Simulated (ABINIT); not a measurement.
# How the form of the self-energy moves the gap of BP (P6_3mc), part 2 of 3

Aim: compare treatments of exchange, screening and correlation for the gap of BP (P6_3mc).

ABINIT 10.8.3.22 (patched build); LDA and many-body steps on it, plane waves. Known limits of the many-body steps: not at the basis limit; coarse k mesh.

So far. Step 5 (G0W0, Hybertsen-Louie plasmon pole): Against G0W0 in ABINIT (3×3×2 mesh, 57 bands, screening to 122.5 eV, Godby-Needs plasmon pole), the gap moves by −0.009 eV. Step 6 (G0W0, von der Linden-Horsch plasmon pole): Against G0W0 in ABINIT (3×3×2 mesh, 57 bands, screening to 122.5 eV, Godby-Needs plasmon pole), the gap moves by −0.042 eV.

**7. G0W0, Engel-Farid plasmon pole**

Level of this step: G0W0 on LDA, plane waves, norm-conserving pseudopotentials (ABINIT).

run.abi reads:

```
acell 3*1.0 Angstrom
rprim 
  3.188315636131 0.000000000018 0.000000000000
  -1.594157818081 2.761162336164 0.000000000000
  0.000000000000 0.000000000000 5.290073530000
ntypat 2
znucl 5 15
natom 4
typat 1 1 2 2
xred 
  0.666666666667 0.333333333333 0.500407340000
  0.333333333333 0.666666666667 0.000407340000
  0.666666666667 0.333333333333 0.874592660000
  0.333333333333 0.666666666667 0.374592660000
pp_dirpath "pseudos"
pseudos "B.upf, P.upf"
ecut 34
ngkpt 3 3 2
nshiftk 1
shiftk 0 0 0
kptopt 1
chksymbreak 0
istwfk *1
occopt 1
irdwfk 1
optdriver 4
nband 57
gwcalctyp 0
ecutsigx 34
symsigma 1
nkptgw 2
kptgw 
  0.0000000000 0.0000000000 0.0000000000
  0.3333333333 0.3333333333 0.0000000000
bdgw 
  7 10
  6 11
ecuteps 4.5
irdscr 1
ppmodel 4
indata_prefix "in"
outdata_prefix "out"
tmpdata_prefix "tmp"
```

Command:

```sh
$ abinit run.abi > log
```

The program printed:

```text
.Version 10.8.3.22 of ABINIT. v10.8.2 released Aug 2026.

 Symmetries : space group P6_3 m c (#186); Bravais hP (primitive hexag.)
[... echo of the input left out ...]
== DATASET  1 ==================================================================
-   mpi_nproc: 1, omp_nthreads: -1 (-1 if OMP is not activated)

--- !DatasetInfo
iteration_state: {dtset: 1, }
dimensions: {natom: 4, nkpt: 6, mband: 57, nsppol: 1, nspinor: 1, nspden: 1, mpw: 2994, }
cutoff_energies: {ecut:  34.0, pawecutdg:  -1.0, }
[...]
Band     E0 <VxcDFT>   SigX SigC(E0)      Z dSigC/dE  Sig(E)    E-E0       E
[...]
10  14.875 -12.471  -5.829  -5.428   0.793  -0.261 -11.508   0.963  15.838
       11  14.875 -12.471  -5.829  -5.428   0.793  -0.261 -11.508   0.963  15.838

== END DATASET(S) ==============================================================
================================================================================

 -outvars: echo values of variables after computation  --------
           etotal      0.0000000000E+00
            nband          57
             nkpt           6
          spgroup         186
 [... the other variables as echoed above ...]

 Calculation completed.
```

The job ended after 3 s (1 MPI rank of Arm Neoverse V2, shared host; peak memory 0.15 GiB).

This step gave:

* G0W0 gap on the points computed: 1.646 eV
* starting gap on the mesh: 0.9249 eV
* k of the valence top: 0, 0, 0
* k of the conduction bottom: 0.3333, 0.3333, 0
* least direct G0W0 gap on the computed points: 3.589 eV

Against G0W0 in ABINIT (3×3×2 mesh, 57 bands, screening to 122.5 eV, Godby-Needs plasmon pole), the gap moves by +0.020 eV.

**8. One-shot SEX**

This step: one-shot SEX on LDA, plane waves, norm-conserving pseudopotentials.

Edit run.abi of step 7 so:

```diff
@@ -27,3 +27,3 @@
 nband 57
-gwcalctyp 0
+gwcalctyp 6
 ecutsigx 34
@@ -39,3 +39,2 @@
 irdscr 1
-ppmodel 4
 indata_prefix "in"
```

Command:

```sh
$ abinit run.abi > log
```

The program printed:

```text
.Version 10.8.3.22 of ABINIT. v10.8.2 released Aug 2026.

 Symmetries : space group P6_3 m c (#186); Bravais hP (primitive hexag.)
[... echo of the input left out ...]
== DATASET  1 ==================================================================
-   mpi_nproc: 1, omp_nthreads: -1 (-1 if OMP is not activated)

--- !DatasetInfo
iteration_state: {dtset: 1, }
dimensions: {natom: 4, nkpt: 6, mband: 57, nsppol: 1, nspinor: 1, nspden: 1, mpw: 2994, }
cutoff_energies: {ecut:  34.0, pawecutdg:  -1.0, }
[...]
Band     E0 <VxcDFT>   SigX SigC(E0)      Z dSigC/dE  Sig(E)    E-E0       E
[...]
10  14.875 -12.471  -5.829   2.961   1.000   0.000  -2.868   9.603  24.478
       11  14.875 -12.471  -5.829   2.961   1.000   0.000  -2.868   9.603  24.478

== END DATASET(S) ==============================================================
================================================================================

 -outvars: echo values of variables after computation  --------
           etotal      0.0000000000E+00
            nband          57
             nkpt           6
          spgroup         186
 [... the other variables as echoed above ...]

 Calculation completed.
```

Run time: 1.9 s. Hardware: 1 MPI rank; peak memory 0.12 GiB.

This step gave:

| Quantity | Value |
| --- | --- |
| quasiparticle gap on the points computed | 0.3800 eV |
| starting gap on the mesh | 0.9249 eV |
| k of the valence top | 0, 0, 0 |
| k of the conduction bottom | 0.3333, 0.3333, 0 |
| least direct quasiparticle gap on the computed points | 3.289 eV |

Against G0W0 in ABINIT (3×3×2 mesh, 57 bands, screening to 122.5 eV, Godby-Needs plasmon pole), the gap moves by −1.246 eV.

**9. One-shot COHSEX**

This step: one-shot COHSEX on LDA, plane waves, norm-conserving pseudopotentials.

Edit run.abi of step 8 so:

```diff
@@ -27,3 +27,3 @@
 nband 57
-gwcalctyp 6
+gwcalctyp 7
 ecutsigx 34
```

Command:

```sh
$ abinit run.abi > log
```

The program printed:

```text
.Version 10.8.3.22 of ABINIT. v10.8.2 released Aug 2026.

 Symmetries : space group P6_3 m c (#186); Bravais hP (primitive hexag.)
[... echo of the input left out ...]
== DATASET  1 ==================================================================
-   mpi_nproc: 1, omp_nthreads: -1 (-1 if OMP is not activated)

--- !DatasetInfo
iteration_state: {dtset: 1, }
dimensions: {natom: 4, nkpt: 6, mband: 57, nsppol: 1, nspinor: 1, nspden: 1, mpw: 2994, }
cutoff_energies: {ecut:  34.0, pawecutdg:  -1.0, }
[...]
Band     E0 <VxcDFT>   SigX SigC(E0)      Z dSigC/dE  Sig(E)    E-E0       E
[...]
10  14.875 -12.471  -5.829  -7.526   1.000   0.000 -13.355  -0.883  13.992
       11  14.875 -12.471  -5.829  -7.526   1.000   0.000 -13.355  -0.883  13.992

== END DATASET(S) ==============================================================
================================================================================

 -outvars: echo values of variables after computation  --------
           etotal      0.0000000000E+00
            nband          57
             nkpt           6
          spgroup         186
 [... the other variables as echoed above ...]

 Calculation completed.
```

Elapsed: 1.9 s, on 1 MPI rank; peak memory 0.12 GiB.

Numbers from this step:

- quasiparticle gap on the points computed: 2.319 eV
- starting gap on the mesh: 0.9249 eV
- k of the valence top: 0, 0, 0
- k of the conduction bottom: 0.3333, 0.3333, 0
- least direct quasiparticle gap on the computed points: 4.121 eV

Against G0W0 in ABINIT (3×3×2 mesh, 57 bands, screening to 122.5 eV, Godby-Needs plasmon pole), the gap moves by +0.693 eV.

**10. One-shot Hartree-Fock**

This step: one-shot Hartree-Fock on LDA, plane waves, norm-conserving pseudopotentials.

Edit run.abi of step 9 so:

```diff
@@ -26,4 +26,4 @@
 optdriver 4
-nband 57
-gwcalctyp 7
+nband 12
+gwcalctyp 5
 ecutsigx 34
@@ -37,4 +37,4 @@
   6 11
-ecuteps 4.5
-irdscr 1
+ixc_sigma 40
+fftgw 31
 indata_prefix "in"
```

Command:

```sh
$ abinit run.abi > log
```

The program printed:

```text
.Version 10.8.3.22 of ABINIT. v10.8.2 released Aug 2026.

 Symmetries : space group P6_3 m c (#186); Bravais hP (primitive hexag.)
[... echo of the input left out ...]
== DATASET  1 ==================================================================
-   mpi_nproc: 1, omp_nthreads: -1 (-1 if OMP is not activated)

--- !DatasetInfo
iteration_state: {dtset: 1, }
dimensions: {natom: 4, nkpt: 6, mband: 12, nsppol: 1, nspinor: 1, nspden: 1, mpw: 2994, }
cutoff_energies: {ecut:  34.0, pawecutdg:  -1.0, }
[...]
Band     E0 <VxcDFT>   SigX SigC(E0)      Z dSigC/dE  Sig(E)    E-E0       E
[...]
10  14.875 -12.471  -5.829   0.000   1.000   0.000  -5.829   6.642  21.517
       11  14.875 -12.471  -5.829   0.000   1.000   0.000  -5.829   6.642  21.517

== END DATASET(S) ==============================================================
================================================================================

 -outvars: echo values of variables after computation  --------
           etotal      0.0000000000E+00
            nband          12
             nkpt           6
          spgroup         186
 [... the other variables as echoed above ...]

 Calculation completed.
```

Elapsed: 1.9 s, on 1 MPI rank; peak memory 0.1 GiB.

Numbers from this step:

| Item | Value |
| --- | --- |
| quasiparticle gap on the points computed | 7.471 eV |
| starting gap on the mesh | 0.9249 eV |
| k of the valence top | 0, 0, 0 |
| k of the conduction bottom | 0.3333, 0.3333, 0 |
| least direct quasiparticle gap on the computed points | 9.740 eV |

Against G0W0 in ABINIT (3×3×2 mesh, 57 bands, screening to 122.5 eV, Godby-Needs plasmon pole), the gap moves by +5.845 eV.

**11. Screening, 3×3×2 mesh, 57 bands, screening to 122.5 eV**

This step: RPA screening on LDA, plane waves, norm-conserving pseudopotentials.

Edit run.abi of step 10 so:

```diff
@@ -25,16 +25,14 @@
 irdwfk 1
-optdriver 4
-nband 12
-gwcalctyp 5
-ecutsigx 34
-symsigma 1
-nkptgw 2
-kptgw 
-  0.0000000000 0.0000000000 0.0000000000
-  0.3333333333 0.3333333333 0.0000000000
-bdgw 
-  7 10
-  6 11
-ixc_sigma 40
-fftgw 31
+optdriver 3
+nband 57
+ecuteps 4.5
+inclvkb 2
+awtr 1
+symchi 1
+gwcalctyp 2
+nfreqre 16
+freqremax 40 eV
+nfreqim 8
+spmeth 1
+nomegasf 120
 indata_prefix "in"
```

Command:

```sh
$ abinit run.abi > log
```

The program printed:

```text
.Version 10.8.3.22 of ABINIT. v10.8.2 released Aug 2026.

 Symmetries : space group P6_3 m c (#186); Bravais hP (primitive hexag.)
[... echo of the input left out ...]
== DATASET  1 ==================================================================
-   mpi_nproc: 1, omp_nthreads: -1 (-1 if OMP is not activated)

--- !DatasetInfo
iteration_state: {dtset: 1, }
dimensions: {natom: 4, nkpt: 6, mband: 57, nsppol: 1, nspinor: 1, nspden: 1, mpw: 2994, }
cutoff_energies: {ecut:  34.0, pawecutdg:  -1.0, }
electrons: {nelect:   1.60000000E+01, charge:   0.00000000E+00, occopt:   1.00000000E+00, tsmear:   1.00000000E-02, }

 SCREENING: Calculation of the susceptibility and dielectric matrices

 Based on a program developped by R.W. Godby, V. Olevano, G. Onida, and L. Reining.
 Incorporated in ABINIT by V. Olevano, G.-M. Rignanese, and M. Torrent.
.Using double precision arithmetic ; gwpc =  8

[... cell and pseudopotentials left out ...]
--------------------------------------------------------------------------------

 ==== K-mesh for the wavefunctions ====
 Number of points in the irreducible wedge :     6
[... list of points left out ...]
 Together with 12 symmetry operations and time-reversal symmetry
 yields    18 points in the full Brillouin Zone.

 ==== Q-mesh for the screening function ====
 Number of points in the irreducible wedge :     6
[... list of points left out ...]
 Together with 12 symmetry operations and time-reversal symmetry
 yields    18 points in the full Brillouin Zone.

 setmesh: FFT mesh size selected  =    20x   20x   36
          total number of points  =        14400

 vcoul_init : cutoff-mode = AUXILIARY_FUNCTION
 q-points for optical limit:   1
     1)      0.000010    0.000020    0.000030

- screening: taking advantage of time-reversal symmetry
- Maximum band index for partially occupied states nbvw = 8
- Remaining bands to be divided among processors   nbcw = 49
- Number of bands treated by each node ~49

 Number of electrons calculated from density =   16.0000; Expected =   16.0000
 average of density, n =  0.050911
 r_s =    1.6738
 omega_plasma =   21.7651 [eV]

 calculating chi0 at frequencies [eV] :
  1    0.000000E+00    0.000000E+00
  2    2.666667E+00    0.000000E+00
  3    5.333333E+00    0.000000E+00
[...]
23    0.000000E+00    5.543181E+01
 24    0.000000E+00    7.804859E+01

--------------------------------------------------------------------------------
  q-point number  1        q = ( 0.000000, 0.000000, 0.000000) [r.l.u.]
--------------------------------------------------------------------------------
[... chi0 elements left out ...]
  [... further frequencies ...]

 No. of calculated frequencies >  15, stop printing
 For q-point:  0.000010 0.000020 0.000030
  dielectric constant =  12.9664
  dielectric constant without local fields =  14.3292

  Average fulfillment of the sum rule on Im[epsilon] for q-point    1 :     69.45  [%]
[... wings left out ...]
  q-point number  2        q = ( 0.333333, 0.000000, 0.000000) [r.l.u.]
--------------------------------------------------------------------------------
[... chi0 elements left out ...]
  [... further frequencies ...]

 No. of calculated frequencies >  15, stop printing
  Average fulfillment of the sum rule on Im[epsilon] for q-point    2 :     76.50  [%]

 [... 4 further q-points ...]
```

Run time: 10 s. Hardware: 1 MPI rank; peak memory 0.19 GiB.

This step gave:

```yaml
eps_infinity_with_local_fields_on_this_mesh_along_the_program_s_q_direction: 12.97
the_same_without_local_fields: 14.33
plasma_frequency: 21.77 eV
plane_waves_in_the_screening_matrix: 135
```

**12. G0W0, contour deformation**

This step: G0W0 on LDA, plane waves, norm-conserving pseudopotentials.

Edit run.abi of step 11 so:

```diff
@@ -25,14 +25,16 @@
 irdwfk 1
-optdriver 3
+optdriver 4
 nband 57
+gwcalctyp 2
+ecutsigx 34
+symsigma 1
+nkptgw 2
+kptgw 
+  0.0000000000 0.0000000000 0.0000000000
+  0.3333333333 0.3333333333 0.0000000000
+bdgw 
+  7 10
+  6 11
 ecuteps 4.5
-inclvkb 2
-awtr 1
-symchi 1
-gwcalctyp 2
-nfreqre 16
-freqremax 40 eV
-nfreqim 8
-spmeth 1
-nomegasf 120
+irdscr 1
 indata_prefix "in"
```

Command:

```sh
$ abinit run.abi > log
```

The program printed:

```text
.Version 10.8.3.22 of ABINIT. v10.8.2 released Aug 2026.

 Symmetries : space group P6_3 m c (#186); Bravais hP (primitive hexag.)
[... echo of the input left out ...]
== DATASET  1 ==================================================================
-   mpi_nproc: 1, omp_nthreads: -1 (-1 if OMP is not activated)

--- !DatasetInfo
iteration_state: {dtset: 1, }
dimensions: {natom: 4, nkpt: 6, mband: 57, nsppol: 1, nspinor: 1, nspden: 1, mpw: 2994, }
cutoff_energies: {ecut:  34.0, pawecutdg:  -1.0, }
[...]
Band     E0 <VxcDFT>   SigX SigC(E0)      Z dSigC/dE  Sig(E)    E-E0       E
[...]
11  14.875 -12.471  -5.829  -5.408   0.767  -0.303 -11.524   0.947  15.823
       11   0.000   0.000   0.000  -0.083   0.000   0.000  -0.063  -0.063  -0.063

== END DATASET(S) ==============================================================
================================================================================

 -outvars: echo values of variables after computation  --------
           etotal      0.0000000000E+00
            nband          57
             nkpt           6
          spgroup         186
 [... the other variables as echoed above ...]

 Calculation completed.
```

The job ended after 3.6 s (1 MPI rank; peak memory 0.19 GiB).

This step gave:

* G0W0 gap on the points computed: 1.644 eV
* starting gap on the mesh: 0.9249 eV
* k of the valence top: 0, 0, 0
* k of the conduction bottom: 0.3333, 0.3333, 0
* least direct G0W0 gap on the computed points: 3.549 eV

Against G0W0 in ABINIT (3×3×2 mesh, 57 bands, screening to 122.5 eV, Godby-Needs plasmon pole), the gap moves by +0.018 eV.

(Continued in part 3 of 3.)

[Paths, hosts, dates, memory and timing lines, banners, echoed tables and standing remarks are left out of the program output.]

[Logs are printed without paths, hosts, clocks, repeated set-up lines and the standing remarks that a program may print on its own settings, such as how far it seeks lower states.]

[Runs of the session that timed out or met a known fault of the program may be left out.]

[Hosts, paths, dates, database ids (printed as entryN), source tags and the programs' standing remarks are cut or masked in the printed files.]

[G0W0 gaps are taken among the corrected bands and points alone; a level outside them can change the order at an edge.]

[Where the unnamed code stands beside ABINIT at settings called matched, ABINIT's density can come from a denser mesh and the files from another edition; pairs whose starting gaps differed by over 0.03 eV were left out, so agreement reads better than it is.]
